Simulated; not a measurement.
# Charge state +1 of Sc_i (4-fold void) in ScF3 (Pm-3m), part 2 of 2

How does the lattice of ScF3 (Pm-3m) respond to Sc_i (4-fold void) at charge +1, and which states lie at the filling edge? The model is a cell of 48 host atoms with 1 Sc put in.

Plane-wave PAW DFT, LDA and PBEsol; relaxation and single points of a defect supercell at fixed charge in a uniform background.

So far: The structure; Geometry, LDA.

## Step 3: Single point on the relaxed structure

Level of this step: plane-wave PAW DFT, LDA; single point of a charged defect supercell on the structure relaxed with LDA.

This run also reports how far each state near the gap is spread.

qp1.point/input.yaml

```yaml
crystal:
  checkpoint: "../qp1.relax.run"
  host: checkpoint
total_charge: 1
basis:
  ecutwfc: 420
  xc_grid: 2
hamiltonian:
  xc: lda
kpoints:
  mp_grid: { grid: [1, 1, 1], shift: [0.25, 0.25, 0.25] }
scf:
  occupations: { method: fixed }
  max_iter: 100
output:
  forces: true
  eigenvalues: true
  charged_corrections:
    epsilon: 2.28
    static_epsilon: 7.95
    defect_position: [0.250965, 0.749035, 0.374517]
  eigenstates: { localisation: true }
  populations: true
  band_densities: [{ bands: [v1, v1] }, { bands: [c1, c1] }]
  write_density: true
  write_potential: true
  volumetric_format: npy
checkpoint:
  write: "../qp1.point.run"
  compress: false
  write_wavefunctions: false
  write_every: 100000
```

The run is started by

```console
$ dft run input.yaml --threads 4 --pin off --max-ram 6594MiB --backend cpu --events-out ev --progress --plain --runs-dir out
```

Numbers of over 12 decimals in the logs are rounded to 6 here.

Log:

```text
[...]
crystal.checkpoint: the structure is that of <dir>, a `relax` run, at its step 15: its result, under lda at a charge of 1 e; 49 atoms read, 0 with a starting moment; no density is read with it (checkpoint.read); crystal.structure_sha256 for this input is
[...]
Crystal: 49 atoms, lattice volume = 752.610 Å³
Basis set: ecut = 420 eV, 14745 PW (Γ), exchange–correlation on 120×120×160 points (8 copies of the dense FFT grid, shifted against one another)
Bands: 246, of which v1, the nominal top of the filled ones, is band 197 counted from 1 (196 counted from 0)
Symmetry: 1 space group operations
[...]
k-points: 1
[...]
SCF iter   1: F=—  HF=-55827.674580 eV  |F-HF|=—  |Δ(HF+E_count)|=         —  Δρ=1.61e-2  dr2=2.71e0  ethr=1.77e-3  ⟨swp⟩=3.0  Hψ=801  notcnv=0  defer=41
[...]
SCF iter  14: F=-55826.898818 eV  HF=-55826.898818 eV  |F-HF|=8.45e-9  |Δ(HF+E_count)|=   1.51e-8  Δρ=1.58e-6  dr2=2.92e-8  ethr=2.54e-11  ⟨swp⟩=6.0  Hψ=1252  notcnv=0
SCF 1 converged in 14 iterations: F = -55826.898818 eV  dr2 = 2.92e-8
[...]
SCF converged after 14 iterations
Free energy (F): -55826.898818 eV
[...]
Internal energy: -55826.898818 eV  (E = F + TS)
E sigma→0 (E₀):  -55826.898818 eV
Fermi energy:    6.338542 eV
[...]
--- Forces (eV/Å), atoms counted from 1 ---
  atom   1  Sc    -0.00648694    -0.01030914     0.00338702
  atom   2  Sc     0.00335952    -0.00321243    -0.00353577
  atom   3  Sc     0.01448829    -0.00395191    -0.01180689
  [... 1 atom left out ...]
  atom   5  Sc    -0.00610208     0.01598342    -0.00064280
  atom   6  Sc    -0.00497250    -0.00236410     0.00178410
  [... 2 atoms left out ...]
  atom   9  F     -0.00424116    -0.00017630     0.00171944
  [... 1 atom left out ...]
  atom  11  F      0.00003419     0.00104513     0.00421064
  [... 2 atoms left out ...]
  atom  14  F     -0.00257737    -0.00327103    -0.00248488
  [... 5 atoms left out ...]
  atom  20  F     -0.00347479    -0.00401303     0.00853119
  atom  21  F     -0.00615690    -0.00155481     0.00079319
  [... 3 atoms left out ...]
  atom  25  Sc     0.00418748    -0.00684474    -0.00152753
  [... 23 atoms left out ...]
  atom  49  Sc     0.00400237    -0.00202137    -0.00156517
  max |Σ_I F_I| component: 4.68e-5 eV/Å
--- Charged-cell corrections in eV (Makov–Payne, q = +1.000 e, ε = 2.280 of the electrons, 7.950 with the ions) ---
[...]
E_corr1          = +0.979401  (monopole, q²α_M/2εL)
  F Makov-Payne    = n/a  (the rows are of the electrons' constant alone; dft place-levels tells what screens the charge)
[...]
--- Band table (eV) ---
[...]
--- Löwdin populations: 49 sites ---
  site symbol       q [e]
     0     Sc      9.6122
     1     Sc      9.6171
     2     Sc      9.7807
  [... 1 atom left out ...]
     4     Sc      9.7252
     5     Sc      9.6517
  [... 2 atoms left out ...]
     8      F      7.4207
  [... 1 atom left out ...]
    10      F      7.4283
  [... 2 atoms left out ...]
    13      F      7.4596
  [... 5 atoms left out ...]
    19      F      7.3935
    20      F      7.4439
  [... 3 atoms left out ...]
    24     Sc      9.6475
  [... 23 atoms left out ...]
    48     Sc      9.9174
  spilling = 0.002267 (of n_electrons = 394.000000)
--- Band densities, each state counted as filled ---
  window                                       electrons  max residual (eV)  cut levels
  bands: [v1, v1]                               2.000000             2.1e-9           0
  bands: [c1, c1]                               2.000000             1.5e-5           0
```

Elapsed: 20 s, on 4 threads of Arm Neoverse V2, shared host; peak memory 1.2 GiB.

The column dr2 measures how far the density is from self-consistency, as an energy; F and HF (Harris–Foulkes) agree once it is small.

From eigenstates.tsv, first k-point; energies on the run's zero. The participation number counts the atoms that a state is spread over, of 49; bands count from 0.

| spin | band | energy (eV) | occupation | participation | largest share on | share |
| --- | --- | --- | --- | --- | --- | --- |
| both | 191 | -0.066 | 2.00 | 8.6 | F38 | 0.19 |
| both | 192 | -0.051 | 2.00 | 15.2 | F17 | 0.15 |
| both | 193 | -0.041 | 2.00 | 17.9 | F17 | 0.11 |
| both | 194 | 0.031 | 2.00 | 12.9 | F17 | 0.12 |
| both | 195 | 0.121 | 2.00 | 11.6 | F45 | 0.14 |
| both | 196 | 6.338 | 2.00 | 5.6 | Sc49 | 0.36 |
| both | 197 | 6.674 | 0.00 | 15.3 | Sc28 | 0.13 |
| both | 198 | 6.723 | 0.00 | 11.9 | Sc26 | 0.17 |
| both | 199 | 6.728 | 0.00 | 16.5 | Sc28 | 0.12 |
| both | 200 | 6.776 | 0.00 | 17.0 | Sc26 | 0.10 |
| both | 201 | 6.797 | 0.00 | 4.3 | Sc49 | 0.46 |

Under LDA at one point at (¼, ¼, ¼), the highest filled state is spread over 6 of 49 atoms, and the lowest empty one, 0.34 eV above it, is spread over 15 of 49 atoms.

Valence electrons by atom (Löwdin), nearest atoms first, with the excess over far atoms of the same element, which can also hold differences between inequivalent host sites (the log counts sites from 0):

| atom | distance from the centre (Å) | electrons | excess |
| --- | --- | --- | --- |
| Sc49 | 1.02 | 9.917 | 0.304 |
| F21 | 1.67 | 7.444 | 0.018 |
| F11 | 1.88 | 7.428 | 0.002 |
| F9 | 2.05 | 7.421 | -0.006 |
| F20 | 2.12 | 7.394 | -0.033 |
| Sc6 | 2.86 | 9.652 | 0.038 |
| Sc3 | 2.88 | 9.781 | 0.167 |
| F14 | 2.91 | 7.460 | 0.033 |

Smooth density of the highest filled band in the bc plane at fractional x = 0.251, through the centre, with atoms of F and Sc within 0.45 Å of it.

Ten steps, logarithmic in the rise over the least value, from '0' (-0.01 Å⁻³) to '9' (0.39 Å⁻³), each cell a mean:
```
2222222222222222222222222
2222222222222222222222222
2222222222222222222222222
2222222222222222222222222
2222222222222222222222222
2222222222222222222222222
2222222222222222222222222
2222222222222222222222222
2222222222222222222222222
2222222222222222222222222
2222222222222222222222222
2222222222222225422222222
2222222222222128962223322
2222222222222249970222222
2222222222222236750222222
2222222222222222222222222
2222222222222222222222222
2222222222222234222222222
2222222222222222222222222
2222222222222222222222222
2222222222222222222222222
2222222222222222222222222
2222222222222222222222222
2222222222222222222222222
```
Columns run along b (8.9 Å), rows up along c (11.2 Å). Atoms in or near the plane, at fractional coordinates: F at (0.26, 0.12), F at (0.60, 0.26), F at (0.88, 0.46), F at (0.24, 0.65), F at (0.58, 0.79), F at (0.92, 0.95), Sc at (0.64, 0.44).

Smooth density of the lowest empty band in the bc plane at fractional x = 0.251, through the centre, with atoms of F and Sc within 0.45 Å of it.

Ten steps, logarithmic in the rise over the least value, from '_' (0.00 × 1e-2 Å⁻³) to '@' (1.12 × 1e-2 Å⁻³), each cell a mean:
```
__________________________________________::++++::
..__________________________________________::**++
..________________________..__________________::--
________________________::====..__________________
________________________..==##--__________________
__________________________::**##--________________
______..::::________________::--::________________
______..==**--..______....________________________
________::++##**::__..::::::....__________________
__________::====::....----==--::..________________
____________......__::--++****==..______....______
____________________..--++##@@##----::..--++--____
______________________..--**@@@@%%##==..==##**--__
________________________..::++@@@@%%++::::==##**::
________________________..::++**%%@@%%**--::----..
____________________________....==####**==::....__
________________________..==++::..--++++==::....__
________________________..==****++..::--::::..____
______________________________++++::__........____
________..::::________________....________________
________..==++::__________________________________
__________..==++--________________________________
____________..::::________________________________
__________________________________________::--::__
```
Columns run along b (8.9 Å), rows up along c (11.2 Å). Atoms in or near the plane, at fractional coordinates: F at (0.26, 0.12), F at (0.60, 0.26), F at (0.88, 0.46), F at (0.24, 0.65), F at (0.58, 0.79), F at (0.92, 0.95), Sc at (0.64, 0.44).

Valence density in the bc plane at fractional x = 0.251, through the centre, with atoms of F and Sc within 0.45 Å of it. It is the smooth field of the valence electrons, not physical close to the nuclei.

Ten steps, logarithmic in the rise over the least value, from '0' (0 e/Å³) to '9' (11 e/Å³), each cell a mean:
```
4100000000000000000026997
4200000000000000000014898
3100000000001221000001355
1000000000014665200000011
0000000000015898520000000
0000110000013698631000000
0002344200001245420000000
0013688620000011100000000
0002599841000000000000000
0001367641000000000000000
0000012221000001000122110
0000000000001245421357641
1000000000011368863379973
1000000000001368985358974
1000000000001136774223442
0000000000001343332001111
0000000000013687521000000
0000000000003699741000000
0000111100001368741000000
0001356420000123321000000
0001489852000000000000000
0001369963100000000000000
0000135542000000000011211
1000001111000000000024663
```
Columns run along b (8.9 Å), rows up along c (11.2 Å). Atoms in or near the plane, at fractional coordinates: F at (0.26, 0.12), F at (0.60, 0.26), F at (0.88, 0.46), F at (0.24, 0.65), F at (0.58, 0.79), F at (0.92, 0.95), Sc at (0.64, 0.44).

## Step 4: Single point on the relaxed structure, PBEsol

PBEsol on the same structure is run to see how far the result rests on the functional, though not on the errors that semilocal functionals share.

qp1.pbesol/input.yaml

```yaml
crystal:
  checkpoint: "../qp1.relax.run"
  host: checkpoint
total_charge: 1
basis:
  ecutwfc: 420
  xc_grid: 2
hamiltonian:
  xc: pbesol
kpoints:
  mp_grid: { grid: [1, 1, 1], shift: [0.25, 0.25, 0.25] }
scf:
  occupations: { method: fermi_dirac, width: 0.01 }
  max_iter: 100
output:
  forces: true
  eigenvalues: true
  charged_corrections:
    epsilon: 2.28
    static_epsilon: 7.95
    defect_position: [0.250965, 0.749035, 0.374517]
checkpoint:
  read: "../qp1.relax.run"
  write: "../qp1.pbesol.run"
  compress: false
  write_wavefunctions: false
  write_every: 100000
```

Log:

```text
[...]
Warning: checkpoint.read: hamiltonian.xc differs: saved lda, current pbesol; the SCF iterates under this deck's functional from the saved state
[...]
Crystal: 49 atoms, lattice volume = 752.610 Å³
Basis set: ecut = 420 eV, 14745 PW (Γ), exchange–correlation on 120×120×160 points (8 copies of the dense FFT grid, shifted against one another)
Bands: 246, of which v1, the nominal top of the filled ones, is band 197 counted from 1 (196 counted from 0)
Symmetry: 1 space group operations
[...]
k-points: 1
[...]
iter 1 solved again at ethr=5.23e-5 eV; its pass at ethr=3.10e-3 eV (dr2=2.06e-1 eV) is discarded
[...]
SCF iter  11: F=-56357.378261 eV  HF=-56357.378261 eV  |F-HF|=3.72e-8  |Δ(HF+E_count)|=   1.46e-7  Δρ=1.28e-6  dr2=9.12e-9  ethr=2.54e-11  ⟨swp⟩=7.0  Hψ=931  notcnv=0
SCF 1 converged in 11 iterations: F = -56357.378261 eV  dr2 = 9.12e-9
[...]
SCF converged after 11 iterations
Free energy (F): -56357.378261 eV
[...]
Internal energy: -56357.378261 eV  (E = F + TS)
E sigma→0 (E₀):  -56357.378261 eV
Entropy (-TS):   -0.000000 eV (-0.000 meV/atom)
Fermi energy:    6.885930 eV
[...]
--- Forces (eV/Å), atoms counted from 1 ---
  atom   1  Sc    -0.01567703     0.00104961     0.01297106
  atom   2  Sc     0.00948054    -0.01388348     0.00213764
  atom   3  Sc     0.00217194     0.03730321    -0.01605627
  [... 1 atom left out ...]
  atom   5  Sc    -0.00452047     0.04045127    -0.01397510
  atom   6  Sc     0.01392428     0.00723553     0.02155737
  [... 2 atoms left out ...]
  atom   9  F      0.13475884    -0.09285526    -0.04610964
  [... 1 atom left out ...]
  atom  11  F     -0.08252604     0.00872347     0.14516193
  [... 2 atoms left out ...]
  atom  14  F     -0.07311237     0.03778496    -0.03749303
  [... 5 atoms left out ...]
  atom  20  F     -0.13687287    -0.21188883     0.00990637
  atom  21  F      0.07166691     0.00923413     0.08940117
  [... 3 atoms left out ...]
  atom  25  Sc     0.04432442     0.01809672    -0.00109850
  [... 23 atoms left out ...]
  atom  49  Sc     0.08382158     0.12336517    -0.02635033
  max |Σ_I F_I| component: 2.60e-5 eV/Å
[...]
E_corr1          = +0.979401  (monopole, q²α_M/2εL)
[...]
--- Band table (eV) ---
[...]
```

Wall time 14 s (4 threads); peak memory 1.3 GiB; 53 s of CPU time.

Under PBEsol at one point at (¼, ¼, ¼) the largest force component on this structure is 0.21 eV/Å, so it isn't at rest in these settings. Filled and empty levels lie 0.36 eV apart, against 0.34 eV under LDA at the same k-points.

## Step 5: Results

| Item | Value |
| --- | --- |
| charge | +1 |
| total moment | none, the run has no spin polarisation |
| energy gained in the first finished relaxation of this state as set up | 3.31 eV, from the start as set up |
| largest displacement from the places given at the start (LDA) | 1.01 Å |
| neighbours of Sc49 (LDA) | F 2.11, F 2.16, F 2.18, F 2.18, F 2.19, F 2.19 Å |
| highest filled state at the first k-point | spread over 6 of 49 atoms |
| lowest empty state at the first k-point | 0.34 eV above it, spread over 15 of 49 atoms |

At charge +1 the cell relaxes by 3.31 eV from its start (a figure that depends in part on that start) in its first finished relaxation; after the last one (LDA) atoms stand up to 1.01 Å from the places given at the start; at the first k-point the highest filled state is spread over 6 of 49 atoms and the lowest empty one lies 0.34 eV above it. The energy fell by 3.308 eV from the randomly displaced start; against the sites as typed, Sc49 ends farthest off, by 1.01 Å, once the mean shift is taken out. Sc49 ends 1.02 Å from where it was put, so the defect's name tells the start alone. Filled and empty levels lie under 1 eV apart, and no spin-polarised run was made, so a triplet could lie lower. Keep in mind: one k-point off the zone centre stands for the whole zone; the images are only 8.9 Å apart; LDA makes the gap too small and tends to spread out bound carriers.

[Logs are printed without paths, hosts, clocks, repeated set-up lines and the standing remarks that a program may print on its own settings, such as how far it seeks lower states.]

[Hosts, paths, dates, database ids (printed as entryN), source tags and the programs' standing remarks are cut or masked in the printed files.]

[A defect's name tells the site on which it was built; relaxed atoms can leave that site.]

[For some hosts the program warned that the k-mesh of the response run may be too coarse for force constants and the static dielectric constant; such warnings are not shown here.]
